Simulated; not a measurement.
## W (Im-3m, 1 atom in the cell): vibrational entropy S against temperature, fitted and tested on a withheld row

System: W (Im-3m, 1 atom in the cell), 1 W in the cell. Cell as run: a = 2.732, b = 2.732, c = 2.732 Å, angles 109.5, 109.5, 109.5°, 1 atoms. From the study “Lattice dynamics of W (Im-3m, 1 atom in the cell)”.

Method: DFT PBEsol, scalar-relativistic, plane waves, PAW. Settings shared by all rows: cutoff 420 eV, 20×20×20 k-mesh, 4×4×4 q-mesh, Methfessel-Paxton occupations, smearing width 0.2 eV. The program's warnings: eigensolver not converged. Spin-orbit coupling is left out, which can matter for the heavy elements here. A phonon run warned that its eigensolver left some bands unconverged in a pass. These are harmonic frequencies at zero temperature: anharmonic shifts, linewidths and thermal expansion are left out.

Harmonic thermodynamic functions per atom, from the density of states. Interpolated from a 4×4×4 q mesh.

Computed values, one withheld:

| temperature (K) | vibrational entropy S (J/mol-atom/K) |
| --- | --- |
| 0 | 0.00 |
| 50 | 2.04 |
| 100 | 9.69 |
| 200 | 23.29 |
| 300 | 32.62 |
| 400 | ? |
| 500 | 44.95 |
| 600 | 49.43 |
| 700 | 53.23 |
| 800 | 56.53 |
| 900 | 59.45 |
| 1000 | 62.06 |

Q: Fit the rows given and predict the vibrational entropy S at temperature = 400 K.

**Law.** At high temperature the harmonic entropy is S = 3R [ln(T/θ₀) + 1] + b/T², with kθ₀ the geometric mean of ħω, so S − 3R ln T is a straight line in 1/T² (3R = 24.943 J/(mol K), T in K). Only rows from 300 K up are used. In symbols, S − 3R ln T = c0 + c1 (10⁴/T²), with vibrational entropy S in J/mol-atom/K.

**Fit.** Least squares on 7 rows: the means are 0.0338953 for 10⁴/T² and -110.1 for S − 3R ln T; the sums about the means are Sxx = 0.00758787 and Sxy = 0.044116. So c1 = Sxy/Sxx = 5.814 and c0 = -110.1 − c1 × 0.0338953 = -110.297.

| temperature (K) | 10⁴/T² | S − 3R ln T | computed | fit | computed − fit |
| --- | --- | --- | --- | --- | --- |
| 300 | 0.11111 | -109.6517 | 32.62 | 32.621 | -0.001 |
| 500 | 0.04 | -110.0635 | 44.95 | 44.949 | 0.001 |
| 600 | 0.027778 | -110.1312 | 49.43 | 49.426 | 0.004 |
| 700 | 0.020408 | -110.1762 | 53.23 | 53.228 | 0.002 |
| 800 | 0.015625 | -110.2069 | 56.53 | 56.531 | -0.001 |
| 900 | 0.012346 | -110.2249 | 59.45 | 59.450 | 0.000 |
| 1000 | 0.01 | -110.2429 | 62.06 | 62.064 | -0.004 |

The intercept is 3R (1 − ln θ₀), so θ₀ = exp(1 − c0/3R) = 226 K, or 157 cm⁻¹.

**Prediction.** At temperature = 400 K, 10⁴/T² = 0.0625, the fit gives S − 3R ln T = -109.9336, so the law predicts 39.514 J/mol-atom/K. The computed value is 39.52 J/mol-atom/K, within one unit of its last digit of the prediction. The row lies between fitted rows, so this is an interpolation.

Run time: 2.2 min on 4 threads of Arm Neoverse V1, shared host (DFPT phonons, PBEsol, W, 1 atom, k-mesh 20×20×20, cutoff 420 eV, q-mesh 4×4×4).

[Hosts, paths, dates, database ids (printed as entryN), source tags and the programs' standing remarks are cut or masked in the printed files.]
